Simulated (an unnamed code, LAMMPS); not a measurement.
# A ladder of settings on liquid 80P2O5-7Fe2O3-13Na2O (mol %) at 1500 K (95 atoms)

Aim: see how far forces, energy and pressure of liquid 80P2O5-7Fe2O3-13Na2O (mol %) at 1500 K (95 atoms) move when the settings change, and what each change costs. A setting counts as converged where the r.m.s. difference of forces stays under 1 % of the r.m.s. force.

Program: the unnamed code. Level of theory: Kohn-Sham DFT, PBE, PAW (set soft_2), plane waves. Results are calculated unless marked as measured.

This is a report of a sequence of runs, with most program output left out.

In doubt: on Fe and Co compounds r2SCAN can change the orbital order between nearby geometries, unless the shell is half filled (step 4), which bears on forces and vibrations.

## Step 1: The starting structure

The cell holds 95 atoms: 24 P, 2 Fe, 4 Na and 65 O. Cell: a = 10.979 Å, b = 10.979 Å, c = 10.979 Å, α = 90.0°, β = 90.0°, γ = 90.0°. 95 atoms (24 P, 2 Fe, 4 Na, 65 O) placed at random at 2.49 g/cm³, melted at 4000 K for 10 ps at fixed volume with the Morse and Coulomb pair potential with partial charges (Pedone, Malavasi, Menziani, Cormack and Segre, J. Phys. Chem. B 110, 11780 (2006)). Snapshot at the end of a hold of 10 ps at 1500 K and fixed volume.

Before any run, some limits are plain. The network of bonds at the start is that of the classical potential that made the cell, and needn't be the one that DFT or experiment would give. Without a Hubbard term or exact exchange, open shells on Fe are likely too delocalised. Sampling is at Γ alone, for a cell whose shortest periodic width is 11 Å.

## Step 2: How the cell was made

A classical potential supplies the starting structure, since it reaches far longer times than DFT.

This step: classical MD, Morse and Coulomb pair potential with partial charges (Pedone, Malavasi, Menziani, Cormack and Segre, J. Phys. Chem. B 110, 11780 (2006)) (LAMMPS 22 Jul 2025 - Update 4).

Contents of in.lmp:

```
# melt-quench of P24Fe2Na4O65
units metal
atom_style charge
boundary p p p
region box block 0 10.9792 0 10.9792 0 10.9792
create_box 4 box
mass 1 30.9738   # P
mass 2 55.8450   # Fe
mass 3 22.9898   # Na
mass 4 15.9990   # O
create_atoms 1 random 24 712569 NULL overlap 1.5 maxtry 2000
create_atoms 2 random 2 712576 NULL overlap 1.5 maxtry 2000
create_atoms 3 random 4 712583 NULL overlap 1.5 maxtry 2000
create_atoms 4 random 65 712590 NULL overlap 1.5 maxtry 2000
pair_style hybrid/overlay pedone 5.5 coul/long 8.0
pair_coeff * * coul/long
pair_coeff 1 4 pedone 0.831326 2.585833 1.800790 1   # P-O
pair_coeff 2 4 pedone 0.418981 1.620376 2.382183 2   # Fe-O
pair_coeff 3 4 pedone 0.023363 1.763867 3.006315 5   # Na-O
pair_coeff 4 4 pedone 0.042395 1.379316 3.618701 22   # O-O
set type 1 charge 3
set type 2 charge 1.8
set type 3 charge 0.6
set type 4 charge -1.2
kspace_style pppm 1.0e-4
neigh_modify delay 0 every 1 check yes
thermo_style custom step time temp pe press density
thermo_modify norm yes
timestep 0.002
thermo 100
min_style cg
minimize 1e-4 1e-4 200 2000
reset_timestep 0
velocity all create 4000 712570 mom yes dist gaussian
# [... 14 lines left out ...]
compute msd all msd com yes
thermo 1250
fix md all nvt temp 1500 1500 0.2
run 5000 post no
print "== T1500: mean square displacement over the hold $(c_msd[4]:%.2f) A^2"
unfix md
uncompute msd
write_dump all custom T1500.dump id type xs ys zs modify sort id
```

The run is started by

```bash
> lmp -in in.lmp -log none -nocite
```

## Step 3: Plane-wave single point

The first run fixes the reference, at a cutoff of 420 eV.

Contents of input.yaml:

```yaml
crystal:
  lattice:
    - [10.9792, 0.0, 0.0]
    - [0.0, 10.9792, 0.0]
    - [0.0, 0.0, 10.9792]
  atoms:
    - { symbol: P, position: [0.7753, 0.30363, 0.31293] }
    - { symbol: P, position: [0.6799, 0.92602, 0.8226] }
    - { symbol: P, position: [0.96324, 0.51205, 0.00962] }
    - { symbol: P, position: [0.3785, 0.198, 0.46554] }
    - { symbol: P, position: [0.37328, 0.80639, 0.24668] }
    - { symbol: P, position: [0.84977, 0.78927, 0.21292] }
    - { symbol: P, position: [0.08798, 0.27854, 0.90092] }
    - { symbol: P, position: [0.72083, 0.59296, 0.6033] }
    - { symbol: P, position: [0.20214, 0.63317, 0.69989] }
    - { symbol: P, position: [0.13762, 0.2512, 0.6268] }
    - { symbol: P, position: [0.76179, 0.35953, 0.75578] }
    - { symbol: P, position: [0.34388, 0.43688, 0.30122] }
    - { symbol: P, position: [0.86949, 0.83438, 0.65276] }
    - { symbol: P, position: [0.61519, 0.89989, 0.33385] }
    - { symbol: P, position: [0.2774, 0.82938, 0.51561] }
    - { symbol: P, position: [0.03827, 0.01207, 0.51156] }
    - { symbol: P, position: [0.64206, 0.22313, 0.5352] }
    - { symbol: P, position: [0.02841, 0.64333, 0.36995] }
    - { symbol: P, position: [0.03116, 0.36122, 0.38681] }
    - { symbol: P, position: [0.387, 0.58902, 0.87366] }
    - { symbol: P, position: [0.07364, 0.84115, 0.83278] }
    - { symbol: P, position: [0.41389, 0.93859, 0.74217] }
    - { symbol: P, position: [0.32525, 0.36536, 0.04088] }
    - { symbol: P, position: [0.62922, 0.52706, 0.23027] }
    - { symbol: Fe, position: [0.70973, 0.64272, 0.98079], spin: 5.0 }
    - { symbol: Fe, position: [0.18448, 0.71738, 0.07345], spin: 5.0 }
    - { symbol: Na, position: [0.66334, 0.25022, 0.04997] }
    - { symbol: Na, position: [0.81748, 0.07051, 0.10985] }
    - { symbol: Na, position: [0.06976, 0.04226, 0.17699] }
    - { symbol: Na, position: [0.22371, 0.00192, 0.01137] }
    - { symbol: O, position: [0.94068, 0.45167, 0.13012] }
    - { symbol: O, position: [0.01122, 0.40046, 0.92707] }
    - { symbol: O, position: [0.20161, 0.32781, 0.98252] }
    - { symbol: O, position: [0.87946, 0.2969, 0.72104] }
    - { symbol: O, position: [0.69482, 0.26883, 0.41917] }
    - { symbol: O, position: [0.29517, 0.4333, 0.1747] }
    - { symbol: O, position: [0.77556, 0.52242, 0.50625] }
    - { symbol: O, position: [0.03172, 0.70077, 0.49695] }
    - { symbol: O, position: [0.07571, 0.83396, 0.96685] }
    - { symbol: O, position: [0.02124, 0.50854, 0.38325] }
    - { symbol: O, position: [0.06562, 0.11552, 0.60476] }
    - { symbol: O, position: [0.80262, 0.70804, 0.62764] }
    - { symbol: O, position: [0.37102, 0.4716, 0.95298] }
    - { symbol: O, position: [0.16362, 0.92063, 0.51448] }
    - { symbol: O, position: [0.55104, 0.92354, 0.76206] }
    - { symbol: O, position: [0.79372, 0.22549, 0.20606] }
    - { symbol: O, position: [0.74551, 0.50302, 0.71687] }
    - { symbol: O, position: [0.36362, 0.69518, 0.17422] }
    - { symbol: O, position: [0.37351, 0.88031, 0.61672] }
    - { symbol: O, position: [0.1341, 0.30742, 0.31706] }
    - { symbol: O, position: [0.34401, 0.91118, 0.85447] }
    - { symbol: O, position: [0.66734, 0.30707, 0.64907] }
    - { symbol: O, position: [0.8037, 0.716, 0.10627] }
    - { symbol: O, position: [0.07002, 0.58968, 0.0052] }
    - { symbol: O, position: [0.70139, 0.80345, 0.88327] }
    - { symbol: O, position: [0.12741, 0.68426, 0.28897] }
    - { symbol: O, position: [0.28939, 0.50513, 0.4037] }
    - { symbol: O, position: [0.90646, 0.68587, 0.29216] }
    - { symbol: O, position: [0.89995, 0.3192, 0.37038] }
    - { symbol: O, position: [0.49766, 0.85642, 0.25479] }
    - { symbol: O, position: [0.734, 0.3316, 0.88206] }
    - { symbol: O, position: [0.26976, 0.87982, 0.18943] }
    - { symbol: O, position: [0.39613, 0.07509, 0.71937] }
    - { symbol: O, position: [0.49952, 0.47656, 0.26887] }
    - { symbol: O, position: [0.4237, 0.2747, 0.05532] }
    - { symbol: O, position: [0.63364, 0.64912, 0.28942] }
    - { symbol: O, position: [0.63576, 0.53466, 0.09987] }
    - { symbol: O, position: [0.72146, 0.42916, 0.27418] }
    - { symbol: O, position: [0.50031, 0.20827, 0.52621] }
    - { symbol: O, position: [0.93915, 0.89332, 0.20913] }
    - { symbol: O, position: [0.31571, 0.57285, 0.76139] }
    - { symbol: O, position: [0.12558, 0.95264, 0.77632] }
    - { symbol: O, position: [0.76184, 0.9025, 0.70734] }
    - { symbol: O, position: [0.70006, 0.10557, 0.57184] }
    - { symbol: O, position: [0.06332, 0.16851, 0.96388] }
    - { symbol: O, position: [0.06199, 0.33317, 0.5311] }
    - { symbol: O, position: [0.13841, 0.26381, 0.76085] }
    - { symbol: O, position: [0.58055, 0.60608, 0.60489] }
    [... 11 atom lines left out ...]
    - { symbol: O, position: [0.0988, 0.53353, 0.67136] }
    - { symbol: O, position: [0.61776, 0.04266, 0.33039] }
    - { symbol: O, position: [0.61748, 0.84736, 0.45859] }
    - { symbol: O, position: [0.93895, 0.91669, 0.56489] }
    - { symbol: O, position: [0.72722, 0.8511, 0.2649] }
    - { symbol: O, position: [0.23725, 0.71269, 0.58713] }
magnetization:
  spin_polarized: true
kpoints:
  mp_grid: { grid: [1, 1, 1] }
hamiltonian:
  xc: pbe
scf:
  occupations: { method: gaussian, width: 0.025 }
output:
  forces: true
  stress: true
  populations: intrinsic
  dos:
    method: { smearing: { sigma: 0.08 } }
    de: 0.1
    projected: { site_lists: { Fe: [Fe], Na: [Na], O: [O], P: [P] } }
  eigenvalues: true
  write_density: true
  write_potential: true
  volumetric_format: npy
  elf: true
```

The run is started by

```bash
> dft run input.yaml --threads 4 --pin off --max-ram 8192MiB --backend cpu --events-out ev --progress --plain --runs-dir out
```

The job ended after 2.5 min (4 threads of Arm Neoverse V1, shared host; peak memory 2.9 GiB; 10 min of CPU time).

The program notes that the stability of the SCF solution was not settled and the exchange-correlation potential is rough where the density is thin.

Numbers from this run:

```yaml
free_energy: -69922.8442 eV
free_energy_per_atom: -736.0299 eV/atom
scf_cycles: 59
pressure: 2.598 GPa
r_m_s_force_component: 2.409 eV/Å
longest_force: 10.55 eV/Å
fermi_energy: 4.09 eV
levels_partly_filled_by_over_2_per_cent: 3
total_moment: 10 μB
absolute_moment: 10.47 μB
```

The r.m.s. force component of 2.4 eV/Å and the pressure of 2.6 GPa set the scale for the differences below.

## Step 4: Functional r2SCAN (500 eV)

The meta-GGA r2SCAN uses the kinetic energy density as well as the density and its gradient. Besides, the cutoff goes from 420 to 500 eV.

This step: Kohn-Sham DFT, r2SCAN, PAW (set soft_2), plane waves (unnamed code).

input.yaml, the sections that differ from step 3:

```yaml
hamiltonian:
  xc: r2scan
output:
  forces: true
  stress: true
  populations: intrinsic
  dos:
    method: { smearing: { sigma: 0.15 } }
    de: 0.1
    projected: { site_lists: { Fe: [Fe], Na: [Na], O: [O], P: [P] } }
  eigenvalues: true
# crystal, magnetization, kpoints, scf: as in step 3
```

Wall time 24 min (4 threads); peak memory 5.1 GiB; 1.6 h of CPU time.

Forces differ from the reference by 292 meV/Å r.m.s., 12 % of their size; the pressure by -5.7 GPa. It took 24 min and 77 cycles; the reference's time can't be set against it, since the two runs asked for unlike analyses.

## Step 5: Dispersion D3(BJ)+ATM

Semilocal functionals miss long-range dispersion, so a term for it is added. Such a term doesn't depend on the density, so the levels stay.

This step: Kohn-Sham DFT, PBE+D3(BJ) with three-body term, PAW (set soft_2), plane waves (unnamed code).

input.yaml, the sections that differ from step 4:

```yaml
hamiltonian:
  xc: pbe
  dispersion: d3bjatm
output:
  forces: true
  stress: true
  populations: true
  dos:
    method: { smearing: { sigma: 0.1 } }
    de: 0.1
    projected: { site_lists: { Fe: [Fe], Na: [Na], O: [O], P: [P] } }
  eigenvalues: true
# crystal, magnetization, kpoints, scf: as in step 4
```

It took 2.4 min on 4 threads; peak memory 2.9 GiB; 9.4 min of CPU time.

Forces differ from the reference by 13 meV/Å r.m.s., 0.55 % of their size; the pressure by -1.5 GPa.

## Step 6: Cutoff 200 eV

A lower cutoff means fewer plane waves; the question is what that does to the forces. It goes from 420 to 200 eV.

This step: Kohn-Sham DFT, PBE, PAW (set soft_2), plane waves (unnamed code).

input.yaml, as its differences from that of step 5:

```diff
@@ -13,3 +13,2 @@
   xc: pbe
-  dispersion: d3bjatm
 scf:
@@ -21,3 +20,3 @@
   dos:
-    method: { smearing: { sigma: 0.1 } }
+    method: { smearing: { sigma: 0.08 } }
     de: 0.1
@@ -25 +24,3 @@
   eigenvalues: true
+basis:
+  ecutwfc: "200 eV"
```

The job ended after 68 s (4 threads; peak memory 1.3 GiB; 4.4 min of CPU time).

The program notes that the cutoff lies under the one recommended for these potentials.

Forces differ from the reference by 746 meV/Å r.m.s., 31 % of their size, far over a tolerance of 1 %; the energy by +5396 meV/atom. The setting is coarser than the default on purpose.

## Step 7: Cutoff 500 eV

The basis is enlarged, to see how much basis error the reference still holds. It goes from 420 to 500 eV.

input.yaml, as its differences from that of step 6:

```diff
@@ -20,3 +20,3 @@
   dos:
-    method: { smearing: { sigma: 0.08 } }
+    method: { smearing: { sigma: 0.1 } }
     de: 0.1
@@ -25,2 +25,2 @@
 basis:
-  ecutwfc: "200 eV"
+  ecutwfc: "500 eV"
```

Run time: 3 min. Hardware: 4 threads; peak memory 3.6 GiB.

Forces differ from the reference by 1.2 meV/Å r.m.s., 0.052 % of their size, well within a tolerance of 1 %; the energy by -4.0 meV/atom and the pressure by +0.023 GPa.

## Step 8: Cost against change

Each row is set against the plane-wave reference (Kohn-Sham DFT, PBE, PAW (set soft_2), plane waves; r.m.s. force component 2.41 eV/Å). Energies are set beside the reference only for runs with its functional, potentials and electron count. The program adds a Pulay correction for the finite basis to its stress, so pressure follows the cutoff otherwise than in a code without one. Times are for 4 threads of Arm Neoverse V1, shared host. The reference's time includes ELF and grids, which some other runs skip.

```tsv
run	Δ force, r.m.s. (meV/Å)	share of r.m.s. force (%)	Δ energy (meV/atom)	Δ pressure (GPa)	cycles	time	host memory (GiB)	moment (μB)
reference	-	-	-	-	59	2.5 min	2.9	10.0
functional r2SCAN (500 eV)	292	12.1	-	-5.73	77	24 min	5.1	10.0
dispersion D3(BJ)+ATM	13.3	0.553	-	-1.50	59	2.4 min	2.9	10.0
cutoff 200 eV	746	31.0	5396	-0.0146	61	68 s	1.3	10.0
cutoff 500 eV	1.25	0.0518	-4.00	0.0233	64	3 min	3.6	10.0
```

## Step 9: What the reference run shows

The comparisons rest on this run, so its electronic structure is set out here.

Length of the force by element:

```tsv
element	coordination	atoms	mean length of the force (eV/Å)	spread	least	most
Fe	all	2	1.30	0.0092	1.29	1.31
Na	all	4	1.47	0.335	1.08	1.92
O	all	65	2.84	1.60	0.361	7.08
P	all	24	5.86	2.29	0.974	10.5
```

Intrinsic-atomic-orbital charges by element:

```tsv
element	coordination	atoms	mean charge (e)	spread	least	most
Fe	all	2	1.51	0.0374	1.47	1.54
Na	all	4	0.806	0.0043	0.799	0.81
O	all	65	-0.903	0.0739	-1.05	-0.776
P	all	24	2.18	0.0414	2.12	2.29
```

Magnetic moments by element:

```tsv
element	coordination	atoms	mean moment (μB)	spread	least	most
Fe	all	2	3.61	0.0385	3.58	3.65
Na	all	4	-1.0e-4	1.0e-4	-3.0e-4	0
O	all	65	0.0216	0.0363	-0.0088	0.161
P	all	24	-3.0e-4	0.0039	-0.0152	0.0059
```

States in the cell by windows of 1 eV, zero at the Fermi level; the larger projections on atomic orbitals stand beside the total:

```tsv
from (eV)	to (eV)	total up	total down	O p	P p	O s	Fe d
-18	-17	6.4	5.7	0.5	2.3	9.0	0.0
-17	-16	1.1	2.2	1.2	0.5	1.2	0.0
-16	-15	3.0	3.0	3.4	0.8	0.9	0.0
-15	-14	3.0	3.0	3.5	0.9	0.7	0.0
-14	-13	4.0	4.0	5.0	1.4	0.7	0.0
-13	-12	7.0	7.0	9.1	2.9	0.9	0.0
-12	-11	7.0	6.9	9.4	3.3	0.5	0.0
-11	-10	3.1	3.2	4.3	1.4	0.3	0.0
-10	-9	3.0	3.0	4.0	1.4	0.2	0.0
-9	-8	9.6	8.2	13.6	1.6	1.5	0.2
-8	-7	18.6	19.1	29.7	2.9	2.8	0.8
-7	-6	20.5	20.3	33.7	2.6	2.5	0.6
-6	-5	24.1	22.0	37.7	2.5	2.6	1.9
-5	-4	26.2	25.0	43.0	2.1	2.0	2.6
-4	-3	22.3	20.8	36.4	1.8	1.1	2.5
-3	-2	23.9	21.8	40.2	1.5	0.9	1.9
-2	-1	16.8	14.9	28.5	1.0	0.3	1.2
-1	0	11.9	11.2	21.5	0.5	0.1	0.4
0	1	1.0	9.0	2.6	0.3	0.5	5.6
1	2	1.8	4.7	1.1	1.1	0.7	2.1
2	3	4.2	4.0	1.5	2.3	1.2	0.0
3	4	5.1	5.0	1.6	3.0	1.4	0.0
4	5	11.1	10.6	3.5	7.7	2.3	0.0
```

The curve was stored every 0.100 eV, coarse against its broadening of 0.08 eV, so these counts are rough.

Between -26 and -18 eV lie 141 more states.

The stored curve holds about 553 of the 578 electrons; the rest, give or take the few that broadening carries across the Fermi level, lie in deeper levels below its range.

The levels nearest the highest filled one (over half full), pooled over k-points and spins:

```tsv
level less the highest filled one (eV)	occupation
-0.288	1
-0.259	1
-0.193	1
-0.117	1
-0.108	1
0	0.759
0.0288	0.178
0.0395	0.063
0.121	0
0.231	0
0.271	0
0.332	0
```

[end of part 1 of 2]

[Logs are printed without paths, hosts, clocks, repeated set-up lines and the standing remarks that a program may print on its own settings, such as how far it seeks lower states.]

[Hosts, paths, dates, database ids (printed as entryN), source tags and the programs' standing remarks are cut or masked in the printed files.]
